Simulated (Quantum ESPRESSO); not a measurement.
**CaS (Oldhamite): modes at Γ and the response to a field**

Aim: the zone-centre modes of CaS (Oldhamite).

Main program and level: Quantum ESPRESSO 7.5; DFT LDA, scalar-relativistic, plane waves, PseudoDojo norm-conserving pseudopotentials.

The database entry behind the starting cell differs from later determinations by our own check (0.1 to 0.3 % short, probably kX units), so it need not match the best structure at ambient conditions.

**1. Set-up**

It takes space group Fm-3m (No. 225, cubic). Conventional cell: a = 5.686 Å, b = 5.686 Å, c = 5.686 Å, α = 90.00°, β = 90.00°, γ = 90.00°. Nearest to Ca lie 6 S at 2.84 Å. S has 6 Ca at 2.84 Å nearest. Farther neighbours and most contacts between anions are not listed.

**2. A probe with smearing**

A cheap run with smearing and empty bands tells whether the crystal has a gap, which decides between fixed occupations and smearing later on.

Input file probe.in:

```
&CONTROL
  calculation = 'scf'
  prefix      = 'x'
  outdir      = './tmp'
  pseudo_dir  = './pseudo'
  tprnfor     = .true.
  tstress     = .true.
  verbosity   = 'high'
/
&SYSTEM
  ibrav       = 0
  nat         = 2
  ntyp        = 2
  ecutwfc     = 72.0
  occupations = 'smearing'
  smearing    = 'gaussian'
  degauss     = 0.01
/
&ELECTRONS
  conv_thr         = 1.0d-07
  mixing_beta      = 0.7
  electron_maxstep = 100
/
ATOMIC_SPECIES
 Ca     40.0780  Ca.upf
 S      32.0600  S.upf
CELL_PARAMETERS angstrom
     0.000000000    2.843000000    2.843000000
     2.843000000    0.000000000    2.843000000
     2.843000000    2.843000000    0.000000000
ATOMIC_POSITIONS crystal
 Ca     0.000000000   0.000000000   0.000000000
 S      0.500000000   0.500000000   0.500000000
K_POINTS automatic
 6 6 6 0 0 0
```

Started as:

```sh
$ OMP_NUM_THREADS=1 mpirun -n 4 pw.x -nk 4 -in probe.in > probe.out
```

Log:

```text
[banners, grids, parts of the stress and lines that vanish by symmetry left out]
Program PWSCF v.7.5
     Message from routine setup:
     using ibrav=0 with symmetry is DISCOURAGED, use correct ibrav instead
[...]
kinetic-energy cutoff     =      72.0000  Ry
     charge density cutoff     =     288.0000  Ry
     scf convergence threshold =      1.0E-07
[...]
Exchange-correlation= SLA  PW   NOGX NOGC
                           (   1   4   0   0   0   0   0)
[...]
48 Sym. Ops., with inversion, found
[...]
(     0          1          0      )
                  (     0          0          1      )
[...]
( -0.0000000  1.0000000  0.0000000 )
                  ( -0.0000000  0.0000000  1.0000000 )
[...]
(     1          0         -1      )
                  (     0          0         -1      )
[...]
(  0.0000000 -1.0000000 -0.0000000 )
[...]
(    -1          1          0      )
                  (     0          1         -1      )
[...]
( -1.0000000  0.0000000 -0.0000000 )
                  ( -0.0000000  1.0000000 -0.0000000 )
[...]
number of k points=    16  Gaussian smearing, width (Ry)=  0.0100
[...]
End of self-consistent calculation
[...]
the Fermi energy is     7.0862 ev
!    total energy              =     -99.79719379 Ry
[...]
convergence has been achieved in   5 iterations
[...]
atom    1 type  1   force =     0.00000000    0.00000000    0.00000000
     atom    2 type  2   force =     0.00000000    0.00000000   -0.00000000
[...]
Total force =     0.000000     Total SCF correction =     0.000000
[...]
total   stress  (Ry/bohr**3)                   (kbar)     P=      -38.68
[...]
XML data file, charge density, pseudopotentials, collected wavefunctions

   JOB DONE.
```

It took 6.9 s on 4 MPI ranks of AMD EPYC (Zen 3), shared host; 26 s of CPU time.

Numbers from this step:

* volume per atom: 22.98 Å³
* pressure: -3.868 GPa
* gap on the k-mesh: 2.139 eV

A gap of 2.1 eV opens on this mesh, so the crystal is taken as an insulator; the start stands at -3.9 GPa.

**3. Relaxation**

The relaxation runs at a cutoff a fifth above that of the response, since stress converges more slowly with the basis than frequencies do. Forces and stress are brought to rest with tight thresholds.

Input file relax.in:

```
&CONTROL
  calculation   = 'vc-relax'
  prefix        = 'x'
  outdir        = './tmp'
  pseudo_dir    = './pseudo'
  tprnfor       = .true.
  tstress       = .true.
  forc_conv_thr = 2.0d-05
  etot_conv_thr = 1.0d-07
  nstep         = 40
/
&SYSTEM
  ibrav       = 0
  nat         = 2
  ntyp        = 2
  ecutwfc     = 86
  occupations = 'fixed'
  nbnd        = 10
/
&ELECTRONS
  conv_thr         = 1.0d-11
  mixing_beta      = 0.7
  electron_maxstep = 100
/
&IONS
/
&CELL
  press_conv_thr = 0.2
/
ATOMIC_SPECIES
 Ca     40.0780  Ca.upf
 S      32.0600  S.upf
CELL_PARAMETERS angstrom
     0.000000000    2.843000000    2.843000000
     2.843000000    0.000000000    2.843000000
     2.843000000    2.843000000    0.000000000
ATOMIC_POSITIONS crystal
 Ca     0.000000000   0.000000000   0.000000000
 S      0.500000000   0.500000000   0.500000000
K_POINTS automatic
 8 8 8 0 0 0
```

Started as:

```sh
$ OMP_NUM_THREADS=1 mpirun -n 4 pw.x -nk 4 -in relax.in > relax.out
```

Log:

```text
[banners, grids, parts of the stress and lines that vanish by symmetry left out]
[banner, memory and clock lines left out]
Program PWSCF v.7.5

[...]
kinetic-energy cutoff     =      86.0000  Ry
     charge density cutoff     =     344.0000  Ry
     scf convergence threshold =      1.0E-11
[...]
energy convergence thresh.=      1.0E-07
     force convergence thresh. =      2.0E-05
     press convergence thresh. =      2.0E-01
     Exchange-correlation= SLA  PW   NOGX NOGC
                           (   1   4   0   0   0   0   0)
[...]
48 Sym. Ops., with inversion, found
[...]
number of k points=    29
[...]
c_bands:  1 eigenvalues not converged
[...]
End of self-consistent calculation
[...]
highest occupied, lowest unoccupied level (ev):     5.8594    8.0013
!    total energy              =     -99.79724928 Ry
[...]
convergence has been achieved in  11 iterations
[...]
atom    1 type  1   force =     0.00000000   -0.00000000   -0.00000000
     atom    2 type  2   force =    -0.00000000    0.00000000    0.00000000
     Total force =     0.000000     Total SCF correction =     0.000000
[...]
total   stress  (Ry/bohr**3)                   (kbar)     P=      -38.93
[...]
number of bfgs steps    =   0
[...]
CELL_PARAMETERS (angstrom)
[...]
ATOMIC_POSITIONS (crystal)
Ca              -0.0000000000        0.0000000000       -0.0000000000
S                0.5000000000        0.5000000000        0.5000000000
[...]
New effective cutoffs (rho, wfc):  347.89   87.15
[...]
End of self-consistent calculation
[...]
highest occupied, lowest unoccupied level (ev):     6.0705    8.1648
!    total energy              =     -99.79865165 Ry
[...]
convergence has been achieved in   7 iterations
[...]
atom    1 type  1   force =    -0.00000000   -0.00000000   -0.00000000
     atom    2 type  2   force =    -0.00000000    0.00000000    0.00000000
     Total force =     0.000000     Total SCF correction =     0.000000
[...]
total   stress  (Ry/bohr**3)                   (kbar)     P=      -28.35
[...]
number of bfgs steps    =   1
[...]
CELL_PARAMETERS (angstrom)
[...]
ATOMIC_POSITIONS (crystal)
Ca              -0.0000000000        0.0000000000       -0.0000000000
S                0.5000000000        0.5000000000        0.5000000000
[...]
New effective cutoffs (rho, wfc):  354.95   88.91
[...]
End of self-consistent calculation
[...]
highest occupied, lowest unoccupied level (ev):     6.3990    8.4159
!    total energy              =     -99.79985679 Ry
[...]
convergence has been achieved in  10 iterations
[...]
atom    1 type  1   force =     0.00000000    0.00000000    0.00000000
     atom    2 type  2   force =     0.00000000   -0.00000000   -0.00000000
     Total force =     0.000000     Total SCF correction =     0.000000
[...]
total   stress  (Ry/bohr**3)                   (kbar)     P=      -10.48
[...]
number of bfgs steps    =   2
[...]
CELL_PARAMETERS (angstrom)
[...]
ATOMIC_POSITIONS (crystal)
[...]
New effective cutoffs (rho, wfc):  359.06   89.94
[...]
End of self-consistent calculation
[...]
highest occupied, lowest unoccupied level (ev):     6.5921    8.5618
!    total energy              =     -99.80002514 Ry
[...]
convergence has been achieved in  11 iterations
[...]
atom    1 type  1   force =     0.00000000    0.00000000    0.00000000
     atom    2 type  2   force =     0.00000000   -0.00000000   -0.00000000
     Total force =     0.000000     Total SCF correction =     0.000000
[...]
total   stress  (Ry/bohr**3)                   (kbar)     P=        0.83
[...]
number of bfgs steps    =   3
[...]
CELL_PARAMETERS (angstrom)
[...]
ATOMIC_POSITIONS (crystal)
[...]
New effective cutoffs (rho, wfc):  358.76   89.87
[...]
End of self-consistent calculation
[...]
highest occupied, lowest unoccupied level (ev):     6.5779    8.5511
!    total energy              =     -99.80002615 Ry
[...]
convergence has been achieved in   8 iterations
[...]
atom    1 type  1   force =     0.00000000   -0.00000000   -0.00000000
     atom    2 type  2   force =    -0.00000000    0.00000000    0.00000000
     Total force =     0.000000     Total SCF correction =     0.000000
[...]
total   stress  (Ry/bohr**3)                   (kbar)     P=       -0.02
[...]
number of bfgs steps    =   4
[...]
small trust_radius: resetting bfgs history
[...]
CELL_PARAMETERS (angstrom)
[...]
ATOMIC_POSITIONS (crystal)
[...]
New effective cutoffs (rho, wfc):  358.76   89.87
[...]
End of self-consistent calculation
[...]
highest occupied, lowest unoccupied level (ev):     6.5780    8.5512
!    total energy              =     -99.80002615 Ry
[...]
convergence has been achieved in   3 iterations
[...]
atom    1 type  1   force =    -0.00000000   -0.00000000    0.00000000
     atom    2 type  2   force =     0.00000000    0.00000000   -0.00000000
     Total force =     0.000000     Total SCF correction =     0.000000
[...]
total   stress  (Ry/bohr**3)                   (kbar)     P=       -0.01
[...]
bfgs converged in   6 scf cycles and   5 bfgs steps
[...]
End of BFGS Geometry Optimization
     Final enthalpy           =     -99.8000261490 Ry
     File ./tmp/x.bfgs deleted, as requested
[...]
CELL_PARAMETERS (angstrom)
[...]
ATOMIC_POSITIONS (crystal)
Ca              -0.0000000000        0.0000000000       -0.0000000000
S                0.5000000000        0.5000000000        0.5000000000
[...]
Final scf calculation at the relaxed structure.
[...]
kinetic-energy cutoff     =      86.0000  Ry
     charge density cutoff     =     344.0000  Ry
     scf convergence threshold =      1.0E-13
[...]
press convergence thresh. =      2.0E-01
     Exchange-correlation= SLA  PW   NOGX NOGC
                           (   1   4   0   0   0   0   0)
[...]
48 Sym. Ops., with inversion, found
[...]
number of k points=    29
[...]
c_bands:  2 eigenvalues not converged
     c_bands:  2 eigenvalues not converged
     c_bands:  2 eigenvalues not converged
     c_bands:  1 eigenvalues not converged
     c_bands:  1 eigenvalues not converged
     c_bands:  2 eigenvalues not converged
     c_bands:  2 eigenvalues not converged
[...]
End of self-consistent calculation
[...]
highest occupied, lowest unoccupied level (ev):     6.5780    8.5512
!    total energy              =     -99.80002373 Ry
[...]
convergence has been achieved in  13 iterations
[...]
atom    1 type  1   force =     0.00000000   -0.00000000   -0.00000000
     atom    2 type  2   force =     0.00000000    0.00000000   -0.00000000
     Total force =     0.000000     Total SCF correction =     0.000000
[...]
total   stress  (Ry/bohr**3)                   (kbar)     P=       -0.02
[...]
XML data file, charge density, pseudopotentials, collected wavefunctions
```

Run time: 92 s. Hardware: 4 MPI ranks; 6.1 min of CPU time.

Relaxation path:

```csv
step,energy less that of the first step (eV),largest force (eV/Å),pressure (GPa),volume (Å³)
1,0.0000,0.0000,-3.89,45.96
2,-0.0191,0.0000,-2.83,45.05
3,-0.0355,0.0000,-1.05,43.71
4,-0.0378,0.0000,0.08,42.97
5,-0.0378,0.0000,0.00,43.02
6,-0.0378,0.0000,0.00,43.02
7,-0.0377,0.0000,0.00,43.02
```

```csv
"conventional cell, symmetrised",before,after,change
a (Å),5.686,5.562,-2.2 %
b (Å),5.686,5.562,-2.2 %
c (Å),5.686,5.562,-2.2 %
volume (Å³/atom),22.98,21.51,-6.4 %
```

Final coordinates:

```
Ca S
1.0
     0.00000    2.78110    2.78110
     2.78110    0.00000    2.78110
     2.78110    2.78110    0.00000
Ca S
1 1
Direct
  0.00000 0.00000 0.00000
  0.50000 0.50000 0.50000
```

The last row of the table of steps is pw.x's closing run on a basis chosen anew for the final cell, so its energy can jump.

Numbers from this step:

| Property | Result |
| --- | --- |
| volume per atom | 21.51 Å³ |
| pressure | -0.002 GPa |
| gap on the k-mesh | 1.973 eV |

The volume changes by -6.4 % from the cell with which this run began.

**4. Self-consistent run for the response**

The response is built on this ground state, so it is converged far tighter than an energy would need. With a gap, occupations are fixed, which also allows the response to an electric field.

Input file scf.in:

```
&CONTROL
  calculation = 'scf'
  prefix      = 'x'
  outdir      = './tmp'
  pseudo_dir  = './pseudo'
  tprnfor     = .true.
  tstress     = .true.
/
&SYSTEM
  ibrav       = 0
  nat         = 2
  ntyp        = 2
  ecutwfc     = 72.0
  occupations = 'fixed'
  nbnd        = 10
/
&ELECTRONS
  conv_thr         = 1.0d-12
  mixing_beta      = 0.7
  electron_maxstep = 100
/
ATOMIC_SPECIES
 Ca     40.0780  Ca.upf
 S      32.0600  S.upf
CELL_PARAMETERS angstrom
     0.000000000    2.781100292    2.781100292
     2.781100292    0.000000000    2.781100292
     2.781100292    2.781100292    0.000000000
ATOMIC_POSITIONS crystal
 Ca     0.000000000   0.000000000   0.000000000
 S      0.500000000   0.500000000   0.500000000
K_POINTS automatic
 8 8 8 0 0 0
```

Started as:

```sh
$ OMP_NUM_THREADS=1 mpirun -n 4 pw.x -nk 4 -in scf.in > scf.out
```

Log:

```text
[banners, grids, parts of the stress and lines that vanish by symmetry left out]
[banner, memory and clock lines left out]
Program PWSCF v.7.5

[...]
kinetic-energy cutoff     =      72.0000  Ry
     charge density cutoff     =     288.0000  Ry
     scf convergence threshold =      1.0E-12
[...]
Exchange-correlation= SLA  PW   NOGX NOGC
                           (   1   4   0   0   0   0   0)
[...]
48 Sym. Ops., with inversion, found
[...]
number of k points=    29
[...]
c_bands:  1 eigenvalues not converged
[...]
End of self-consistent calculation
[...]
highest occupied, lowest unoccupied level (ev):     6.5780    8.5512
!    total energy              =     -99.80001574 Ry
[...]
convergence has been achieved in  13 iterations
[...]
atom    1 type  1   force =     0.00000000    0.00000000    0.00000000
     atom    2 type  2   force =     0.00000000    0.00000000   -0.00000000
     Total force =     0.000000     Total SCF correction =     0.000000
[...]
total   stress  (Ry/bohr**3)                   (kbar)     P=       -0.03
[...]
XML data file, charge density, pseudopotentials, collected wavefunctions
```

Run time: 18 s. Hardware: 4 MPI ranks.

Numbers from this step:

```
pressure : -0.003000 GPa
```

The cell stands at -0.0030 GPa, close enough for phonons.

(Part 1 of 2 ends here.)

[Host names and launcher messages were left out of these logs when they were recorded.]

[Logs are printed without paths, hosts, clocks, repeated set-up lines and the standing remarks that a program may print on its own settings, such as how far it seeks lower states.]

[Hosts, paths, dates, database ids (printed as entryN), source tags and the programs' standing remarks are cut or masked in the printed files.]
